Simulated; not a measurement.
**23Na NMR of paramagnetic NaTiSi2O6**

Wanted: contact shifts and dipolar anisotropies of 23Na, 29Si and 17O in paramagnetic NaTiSi2O6 at 320 K.

Calculated with an electronic-structure code; DFT, PBEsol+U, plane-wave PAW, default files (PAW set soft_2), collinear spin, scalar-relativistic.

**1. Starting point**

The structure is monoclinic, space group C2/c (No. 15). Conventional cell: a = 9.702 Å, b = 8.880 Å, c = 5.304 Å, α = 90.00°, β = 106.83°, γ = 90.00°. Nearest to Ti lie 6 O at 1.97 to 2.10 Å. Nearest to Si lie 4 O at 1.60 to 1.66 Å. Nearest to Na lie 8 O at 2.39 to 2.83 Å. O has 2 Si at 1.65 to 1.66 Å and 2 Na at 2.43 to 2.83 Å nearest. Nearest to O lie 1 Si at 1.60 Å and 1 Ti at 1.97 Å and 1 Na at 2.39 Å. O has 1 Si at 1.63 Å and 2 Ti at 2.09 to 2.10 Å and 1 Na at 2.40 Å nearest. Farther neighbours and most contacts between anions are not listed.

The cell is an entry of the Crystallography Open Database; it need not be the form that is stable at ambient conditions. The atoms were relaxed beforehand at this level of theory at fixed cell, with all moments parallel.

**2. All moments parallel**

The hyperfine field is read from the state with all Ti moments parallel, which stands for the saturated paramagnet. A Hubbard U holds the open shell closer to the ion than the plain functional does, which changes how much spin reaches the ligands.

File input.yaml:

```yaml
crystal:
  lattice:
    - [4.851, -4.4399, 0.0]
    - [4.851, 4.4399, 0.0]
    - [-1.5358278442, 0.0, 5.0772978131]
  atoms:
    - { symbol: Ti, position: [0.9038429578, 0.0961570422, 0.25], spin: 1.0 }
    - { symbol: Ti, position: [0.0961570422, 0.9038429578, 0.75], spin: 1.0 }
    - { symbol: Si, position: [0.3819798668, 0.2017666005, 0.2413853103] }
    - { symbol: Si, position: [0.7982333995, 0.6180201332, 0.2586146897] }
    - { symbol: Si, position: [0.6180201332, 0.7982333995, 0.7586146897] }
    - { symbol: Si, position: [0.2017666005, 0.3819798668, 0.7413853103] }
    - { symbol: Na, position: [0.3021191541, 0.6978808459, 0.25] }
    - { symbol: Na, position: [0.6978808459, 0.3021191541, 0.75] }
    - { symbol: O, position: [0.3615215284, 0.3440112212, 0.0158023877] }
    - { symbol: O, position: [0.6559887788, 0.6384784716, 0.4841976123] }
    - { symbol: O, position: [0.6384784716, 0.6559887788, 0.9841976123] }
    - { symbol: O, position: [0.3440112212, 0.3615215284, 0.5158023877] }
    - { symbol: O, position: [0.6157020735, 0.1081577507, 0.3075878291] }
    - { symbol: O, position: [0.8918422493, 0.3842979265, 0.1924121709] }
    - { symbol: O, position: [0.3842979265, 0.8918422493, 0.6924121709] }
    - { symbol: O, position: [0.1081577507, 0.6157020735, 0.8075878291] }
    - { symbol: O, position: [0.1977460686, 0.034388205, 0.1475008918] }
    - { symbol: O, position: [0.965611795, 0.8022539314, 0.3524991082] }
    - { symbol: O, position: [0.8022539314, 0.965611795, 0.8524991082] }
    - { symbol: O, position: [0.034388205, 0.1977460686, 0.6475008918] }
magnetization:
  spin_polarized: true
kpoints:
  mp_grid: { grid: [4, 4, 5] }
scf:
  lower_state_search: "off"
  occupations: { method: fermi_dirac, width: 0.02 }
hamiltonian:
  xc: pbesol
  hubbard: [{ species: Ti, l: d, u_eff: 3 }]
output:
  efg:
    contact_densities: true
    quadrupole_moments_barn: { Ti: 0.302, Na: 0.104, O: -0.02558 }
  forces: false
  write_density: true
  write_potential: true
  elf: true
  volumetric_format: npy
```

Command:

```
dft run input.yaml --threads 8 --pin off --max-ram 16384MiB --backend cpu --events-out ev --progress --plain --runs-dir out
```

Numbers of over 12 decimals in the logs are rounded to 6 here.

What it wrote:

```text
[a pick of lines, long numbers rounded; other set-up, energy and force rows are left out]
Functional definition: PBEsol
Crystal: 20 atoms, lattice volume = 218.709 Å³
Basis set: ecut = 420 eV, 4261 PW (Γ)
Symmetry: 4 space group operations
Magnetic group: BNS 15.85 (UNI 92), of the structure as read, at distance tolerance 6.0e-5 Å
k-points: 27 of 80
Functional: x = pbesol(κ = 0.804, μ = 0.123457), c = pbesol(β = 0.046)
SCF iter   1: F=—  HF=-17142.597609 eV  |F-HF|=—  |Δ(HF+E_count)|=         —  Δρ=4.73e-2 (↑4.73e-2 ↓4.71e-2)  dr2=2.57e1  dr2_m=1.45e-1  M=2.000 μB ∫|m|=2.437 μB  β_m=1.00  ethr=3.10e-3  ⟨swp⟩=6.1  Hψ=19256  notcnv=0  defer=74
preconditioner: auto → Kerker (q_TF=auto, 2.502 Å⁻¹)  [metal: Δε(μ)=0.018 eV  Ē_g=13.699 eV  σ=0.020 eV  W_gap=0.22  n_scr=58 (ndim 8)  ℏωp=24.9 eV  f_vac=0.000  D(μ)=7.08/eV (n_scr^D=46)]
SCF iter   2: F=—  HF=-17139.188000 eV  |F-HF|=—  |Δ(HF+E_count)|=    3.41e0  Δρ=3.22e-2 (↑3.22e-2 ↓3.14e-2)  dr2=1.36e1  dr2_m=1.82e-2  M=2.000 μB ∫|m|=2.421 μB  β_m=1.00  ethr=3.10e-3  ⟨swp⟩=2.4  Hψ=8738  notcnv=0  defer=748
SCF iter   3: F=—  HF=-17136.015228 eV  |F-HF|=—  |Δ(HF+E_count)|=    3.17e0  Δρ=1.58e-2 (↑1.58e-2 ↓1.40e-2)  dr2=2.40e0  dr2_m=2.67e-2  M=2.000 μB ∫|m|=2.280 μB  β_m=0.30  ethr=3.10e-3  ⟨swp⟩=3.4  Hψ=8099  notcnv=0  defer=748
SCF iter   4: F=—  HF=-17135.577746 eV  |F-HF|=—  |Δ(HF+E_count)|=   4.37e-1  Δρ=1.03e-2 (↑1.03e-2 ↓5.60e-3)  dr2=4.95e-1  dr2_m=5.50e-2  M=2.000 μB ∫|m|=2.249 μB  β_m=0.30  ethr=1.84e-3  ⟨swp⟩=3.3  Hψ=9065  notcnv=0  defer=734
SCF iter   5: F=—  HF=-17135.772938 eV  |F-HF|=—  |Δ(HF+E_count)|=   1.95e-1  Δρ=1.02e-2 (↑1.02e-2 ↓5.31e-3)  dr2=2.71e-1  dr2_m=6.34e-2  M=2.000 μB ∫|m|=2.234 μB  β_m=1.00  ethr=3.81e-4  ⟨swp⟩=2.6  Hψ=6094  notcnv=0  defer=734
SCF iter   6: F=—  HF=-17135.974237 eV  |F-HF|=—  |Δ(HF+E_count)|=   2.01e-1  Δρ=2.98e-3 (↑2.44e-3 ↓2.98e-3)  dr2=5.43e-2  dr2_m=2.56e-3  M=2.000 μB ∫|m|=2.211 μB  β_m=1.00  ethr=2.08e-4  ⟨swp⟩=2.7  Hψ=8565  notcnv=0  defer=731
SCF iter   7: F=—  HF=-17136.125831 eV  |F-HF|=—  |Δ(HF+E_count)|=   1.52e-1  Δρ=1.50e-3 (↑1.50e-3 ↓1.48e-3)  dr2=2.92e-2  dr2_m=4.49e-4  M=2.000 μB ∫|m|=2.190 μB  β_m=0.30  ethr=4.18e-5  ⟨swp⟩=2.3  Hψ=6076  notcnv=0  defer=785
SCF iter   8: F=—  HF=-17136.210406 eV  |F-HF|=—  |Δ(HF+E_count)|=   8.46e-2  Δρ=1.24e-3 (↑7.83e-4 ↓1.24e-3)  dr2=5.94e-3  dr2_m=5.61e-4  M=2.000 μB ∫|m|=2.176 μB  β_m=0.30  ethr=2.25e-5  ⟨swp⟩=2.0  Hψ=8032  notcnv=0  defer=853
SCF iter   9: F=—  HF=-17136.257094 eV  |F-HF|=—  |Δ(HF+E_count)|=   4.67e-2  Δρ=7.38e-4 (↑6.26e-4 ↓7.38e-4)  dr2=2.52e-3  dr2_m=5.44e-4  M=2.000 μB ∫|m|=2.167 μB  β_m=0.30  ethr=4.57e-6  ⟨swp⟩=2.7  Hψ=6968  notcnv=0  defer=853
SCF iter  10: F=—  HF=-17136.282333 eV  |F-HF|=—  |Δ(HF+E_count)|=   2.52e-2  Δρ=7.59e-4 (↑7.59e-4 ↓3.81e-4)  dr2=7.53e-4  dr2_m=4.73e-4  M=2.000 μB ∫|m|=2.160 μB  β_m=0.30  ethr=1.94e-6  ⟨swp⟩=2.0  Hψ=7528  notcnv=0  defer=853
[...]
SCF iter  17: F=—  HF=-17136.310480 eV  |F-HF|=—  |Δ(HF+E_count)|=   9.32e-4  Δρ=2.01e-4 (↑2.01e-4 ↓3.85e-5)  dr2=3.43e-5  dr2_m=2.12e-5  M=2.000 μB ∫|m|=2.134 μB  β_m=0.82  ethr=5.65e-9  ⟨swp⟩=3.0  Hψ=9228  notcnv=0  defer=848
SCF iter  18: F=—  HF=-17136.310862 eV  |F-HF|=—  |Δ(HF+E_count)|=   3.82e-4  Δρ=1.64e-4 (↑1.64e-4 ↓6.25e-5)  dr2=3.75e-5  dr2_m=1.34e-5  M=2.000 μB ∫|m|=2.133 μB  β_m=0.91  ethr=5.65e-9  ⟨swp⟩=3.0  Hψ=9387  notcnv=0  defer=848
SCF iter  19: F=—  HF=-17136.311070 eV  |F-HF|=—  |Δ(HF+E_count)|=   2.08e-4  Δρ=1.39e-4 (↑1.39e-4 ↓2.55e-5)  dr2=2.84e-5  dr2_m=8.95e-6  M=2.000 μB ∫|m|=2.133 μB  β_m=0.34  ethr=5.65e-9  ⟨swp⟩=3.1  Hψ=8824  notcnv=0  defer=848
SCF iter  20: F=—  HF=-17136.311212 eV  |F-HF|=—  |Δ(HF+E_count)|=   1.42e-4  Δρ=1.25e-4 (↑1.25e-4 ↓4.95e-5)  dr2=2.05e-5  dr2_m=1.15e-5  M=2.000 μB ∫|m|=2.133 μB  β_m=0.98  ethr=5.65e-9  ⟨swp⟩=3.1  Hψ=8597  notcnv=0  defer=848
SCF iter  21: F=—  HF=-17136.311313 eV  |F-HF|=—  |Δ(HF+E_count)|=   1.01e-4  Δρ=6.28e-5 (↑6.28e-5 ↓4.08e-5)  dr2=9.26e-6  dr2_m=2.34e-6  M=2.000 μB ∫|m|=2.134 μB  β_m=0.99  ethr=5.65e-9  ⟨swp⟩=3.0  Hψ=8692  notcnv=0  defer=848
SCF iter  22: F=—  HF=-17136.311352 eV  |F-HF|=—  |Δ(HF+E_count)|=   3.88e-5  Δρ=9.84e-6 (↑9.84e-6 ↓3.40e-6)  dr2=2.92e-7  dr2_m=4.47e-8  M=2.000 μB ∫|m|=2.135 μB  β_m=0.99  ethr=5.65e-9  ⟨swp⟩=3.0  Hψ=8967  notcnv=0  defer=848
SCF iter  23: F=-17136.311352 eV  HF=-17136.311352 eV  |F-HF|=1.18e-8  |Δ(HF+E_count)|=   1.71e-7  Δρ=3.06e-6 (↑3.06e-6 ↓2.13e-6)  dr2=5.26e-8  dr2_m=4.14e-9  M=2.000 μB ∫|m|=2.135 μB  β_m=1.00  ethr=7.69e-11  ⟨swp⟩=10.6  Hψ=23826  notcnv=0
iter 24 met the thresholds in force, and the SCF goes on: an eigenvalue changes by 0.08 meV, over its tolerance of 0.06 meV (output.eigenvalues, Limitations)
SCF iter  24: F=-17136.311352 eV  HF=-17136.311352 eV  |F-HF|=2.38e-8  |Δ(HF+E_count)|=   5.92e-8  Δρ=2.10e-6 (↑2.10e-6 ↓1.91e-6)  dr2=3.15e-8  dr2_m=3.18e-10  M=2.000 μB ∫|m|=2.135 μB  β_m=0.85  ethr=4.05e-11  ⟨swp⟩=1.0  Hψ=12168  notcnv=0
SCF iter  25: F=-17136.311352 eV  HF=-17136.311352 eV  |F-HF|=2.01e-9  |Δ(HF+E_count)|=   4.98e-9  Δρ=4.66e-7 (↑4.66e-7 ↓4.27e-7)  dr2=4.28e-9  dr2_m=4.95e-11  M=2.000 μB ∫|m|=2.135 μB  ethr=2.42e-11  ⟨swp⟩=1.0  Hψ=11721  notcnv=0
SCF 1 converged in 25 iterations: F = -17136.311352 eV  dr2 = 4.28e-9
[...]
atom   2  Ti V_zz =    +7.921487   η = 0.3851   by run symmetry: allowed   C_q = +57.8453 MHz
            electrostatic potential = -2525.350549 V   contact ρ = 56638.288356 e/Å³   contact ρ_s (e/Å³): all electrons -0.760065, valence +1.027078
  atom   3  Si V_zz =    -3.104473   η = 0.1472   by run symmetry: allowed
            electrostatic potential = -1358.082347 V   contact ρ = 12753.124665 e/Å³   contact ρ_s (e/Å³): all electrons +0.113161, valence +0.113806
  atom   4  Si V_zz =    -3.104473   η = 0.1472   by run symmetry: allowed
            electrostatic potential = -1358.082347 V   contact ρ = 12753.124665 e/Å³   contact ρ_s (e/Å³): all electrons +0.113161, valence +0.113806
  atom   5  Si V_zz =    -3.104473   η = 0.1472   by run symmetry: allowed
            electrostatic potential = -1358.082347 V   contact ρ = 12753.124665 e/Å³   contact ρ_s (e/Å³): all electrons +0.113161, valence +0.113806
  atom   6  Si V_zz =    -3.104473   η = 0.1472   by run symmetry: allowed
            electrostatic potential = -1358.082347 V   contact ρ = 12753.124665 e/Å³   contact ρ_s (e/Å³): all electrons +0.113161, valence +0.113806
  atom   7  Na V_zz =    +1.195096   η = 0.2048   by run symmetry: allowed   C_q = +3.0053 MHz
            electrostatic potential = -980.400854 V   contact ρ = 5875.985988 e/Å³   contact ρ_s (e/Å³): all electrons +0.009133, valence +0.008857
  atom   8  Na V_zz =    +1.195096   η = 0.2048   by run symmetry: allowed   C_q = +3.0053 MHz
            electrostatic potential = -980.400854 V   contact ρ = 5875.985988 e/Å³   contact ρ_s (e/Å³): all electrons +0.009133, valence +0.008857
  atom   9  O  V_zz =    +8.566654   η = 0.1694   by run symmetry: allowed   C_q = -5.2987 MHz
            electrostatic potential = -621.403766 V   contact ρ = 2140.471217 e/Å³   contact ρ_s (e/Å³): all electrons +0.012331, valence +0.012657
  atom  10  O  V_zz =    +8.566654   η = 0.1694   by run symmetry: allowed   C_q = -5.2987 MHz
            electrostatic potential = -621.403766 V   contact ρ = 2140.471217 e/Å³   contact ρ_s (e/Å³): all electrons +0.012331, valence +0.012657
  atom  11  O  V_zz =    +8.566654   η = 0.1694   by run symmetry: allowed   C_q = -5.2987 MHz
            electrostatic potential = -621.403766 V   contact ρ = 2140.471217 e/Å³   contact ρ_s (e/Å³): all electrons +0.012331, valence +0.012657
  atom  12  O  V_zz =    +8.566654   η = 0.1694   by run symmetry: allowed   C_q = -5.2987 MHz
            electrostatic potential = -621.403766 V   contact ρ = 2140.471217 e/Å³   contact ρ_s (e/Å³): all electrons +0.012331, valence +0.012657
  atom  13  O  V_zz =    +5.742062   η = 0.1690   by run symmetry: allowed   C_q = -3.5516 MHz
            electrostatic potential = -622.403363 V   contact ρ = 2141.773260 e/Å³   contact ρ_s (e/Å³): all electrons -0.069527, valence -0.068556
  atom  14  O  V_zz =    +5.742062   η = 0.1690   by run symmetry: allowed   C_q = -3.5516 MHz
            electrostatic potential = -622.403363 V   contact ρ = 2141.773260 e/Å³   contact ρ_s (e/Å³): all electrons -0.069527, valence -0.068556
  atom  15  O  V_zz =    +5.742062   η = 0.1690   by run symmetry: allowed   C_q = -3.5516 MHz
            electrostatic potential = -622.403363 V   contact ρ = 2141.773260 e/Å³   contact ρ_s (e/Å³): all electrons -0.069527, valence -0.068556
  atom  16  O  V_zz =    +5.742062   η = 0.1690   by run symmetry: allowed   C_q = -3.5516 MHz
            electrostatic potential = -622.403363 V   contact ρ = 2141.773260 e/Å³   contact ρ_s (e/Å³): all electrons -0.069527, valence -0.068556
  atom  17  O  V_zz =    +4.994593   η = 0.5499   by run symmetry: allowed   C_q = -3.0893 MHz
            electrostatic potential = -621.807317 V   contact ρ = 2141.562052 e/Å³   contact ρ_s (e/Å³): all electrons -0.051840, valence -0.052873
  atom  18  O  V_zz =    +4.994593   η = 0.5499   by run symmetry: allowed   C_q = -3.0893 MHz
            electrostatic potential = -621.807317 V   contact ρ = 2141.562052 e/Å³   contact ρ_s (e/Å³): all electrons -0.051840, valence -0.052873
  atom  19  O  V_zz =    +4.994593   η = 0.5499   by run symmetry: allowed   C_q = -3.0893 MHz
            electrostatic potential = -621.807317 V   contact ρ = 2141.562052 e/Å³   contact ρ_s (e/Å³): all electrons -0.051840, valence -0.052873
  atom  20  O  V_zz =    +4.994593   η = 0.5499   by run symmetry: allowed   C_q = -3.0893 MHz
            electrostatic potential = -621.807317 V   contact ρ = 2141.562052 e/Å³   contact ρ_s (e/Å³): all electrons -0.051840, valence -0.052873
--- Band table (eV; the first three rows and the last of 54) ---
  k-point 0 ↑: bands = ["-49.5808", "-49.5627", "-42.4989", "-42.4988", "-26.2286", "-26.1835", "-25.9115", "-25.8631", "-25.8208", "-25.7514", "-14.6411", "-14.6359", "-14.6336", "-14.6297", "-14.6293", "-14.6101", "-13.4860", "-13.1392", "-11.8927", "-11.8405", "-11.5318", "-11.5274", "-11.5248", "-11.0880", "-10.7597", "-10.6128", "-10.5917", "-10.5383", "-2.4921", "-2.4430", "-0.4352", "0.3493", "0.5867", "0.7304 [...]
  k-point 1 ↑: bands = ["-49.5787", "-49.5640", "-42.4986", "-42.4986", "-26.2269", "-26.1918", "-25.8928", "-25.8591", "-25.8246", "-25.7644", "-14.6396", "-14.6380", "-14.6360", "-14.6302", "-14.6276", "-14.6109", "-13.3719", "-13.0624", "-12.1684", "-12.0963", "-11.4906", "-11.3969", "-11.3819", "-11.1060", "-10.7160", "-10.6361", "-10.5883", "-10.5646", "-2.2542", "-2.1835", "-0.4414", "-0.0154", "0.3463", "0.862 [...]
  k-point 2 ↑: bands = ["-49.5735", "-49.5679", "-42.4982", "-42.4982", "-26.2207", "-26.2080", "-25.8505", "-25.8488", "-25.8332", "-25.7997", "-14.6425", "-14.6409", "-14.6351", "-14.6317", "-14.6210", "-14.6143", "-13.0601", "-12.8376", "-12.6247", "-12.4920", "-11.3945", "-11.3282", "-11.2482", "-11.1596", "-10.6583", "-10.6355", "-10.6239", "-10.5911", "-1.6401", "-1.5161", "-0.9015", "-0.6988", "0.4120", "0.780 [...]
  k-point 26 ↓: bands = ["-48.7207", "-48.7149", "-42.4981", "-42.4981", "-25.9042", "-25.8905", "-24.7793", "-24.7684", "-24.6941", "-24.6450", "-14.6481", "-14.6446", "-14.6432", "-14.6323", "-14.6214", "-14.6141", "-12.9316", "-12.8574", "-12.5616", "-12.4746", "-11.3808", "-11.2716", "-11.2386", "-11.1475", "-10.8216", "-10.7475", "-10.6097", "-10.5900", "-1.5774", "-1.4416", "-0.7582", "-0.5437", "0.7572", "1.04 [...]
Occupation matrices written to <dir>
[key lines of the parts left out:]
SCF converged after 25 iterations
Magnetization: 2.0000 μB (66.0000 up, 64.0000 down)
Free energy (F): -17136.311352 eV
Fermi energy:    9.229731 eV
```

Run time: 31 s. Hardware: 8 threads of Arm Neoverse V1, shared host; peak memory 1.8 GiB.

The cell holds 2.00 μB on 2 Ti, so S = 0.50. The contact field is B = (2μ₀/3) μB ρ_s, 7.769 T for 1 e/Å³, and A_iso = γB/(2πS) sums over all ions. The valence part leaves out the polarisation of the shells that the files keep in the core (H has none; for Li and Na most or all inner electrons count as valence):

```
site  atom  atoms in cell                                         links to Ti  field (T)  valence part (T)  A_iso (MHz)
  Na     7              2    3 Ti through links of 92 to 95° (4) and 103° (2)     0.0710            0.0688         1.60
  Si     3              4  3 Ti through links of 121 to 123° (2) and 147° (1)      0.879             0.884        -14.9
O(1)     9              4                                  no Ti within 3.2 Å     0.0958            0.0983        -1.11
O(2)    13              4                            bonded to 1 Ti at 1.97 Å     -0.540            -0.533         6.24
O(3)    17              4                    bonded to 2 Ti at 2.09 to 2.10 Å     -0.403            -0.411         4.65
```

Spin density in the ab plane of the conventional cell at fractional z = 0.241, with atoms of Ti and Si and Na within 0.2 Å of it.

Ten even steps from '0' (-0.01 e/Å³) to '9' (0.64 e/Å³), each cell a mean:
```
000000000000000000000000000
840000000000000000000000037
940000000000000000000000148
100000000000000000000000011
000000000000000000000000000
000000000000000000000000000
000000000000000000000000000
000000000000000000000000000
000000000000000000000000000
000000000000000000000000000
000000000000000000000000000
000000000000000000000000000
000000000000000000000000000
000000000002686200000000000
000000000002697200000000000
000000000000111000000000000
000000000000000000000000000
000000000000000000000000000
000000000000000000000000000
000000000000000000000000000
000000000000000000000000000
000000000000000000000000000
000000000000000000000000000
000000000000000000000000000
```
Columns run along a (9.7 Å), rows up along b (8.9 Å), edges of the conventional cell, whose origin can differ from the input's. Atoms in or near the plane, at fractional coordinates: Ti at (0.00, 0.90), Ti at (0.50, 0.40), Si at (0.21, 0.59), Si at (0.71, 0.09), Si at (0.29, 0.09), Si at (0.79, 0.59), Na at (0.00, 0.30), Na at (0.50, 0.80).

(Part 1 of 2 ends here.)

[Logs are printed without paths, hosts, clocks, repeated set-up lines and the standing remarks that a program may print on its own settings, such as how far it seeks lower states.]

[Hosts, paths, dates, database ids (printed as entryN), source tags and the programs' standing remarks are cut or masked in the printed files.]
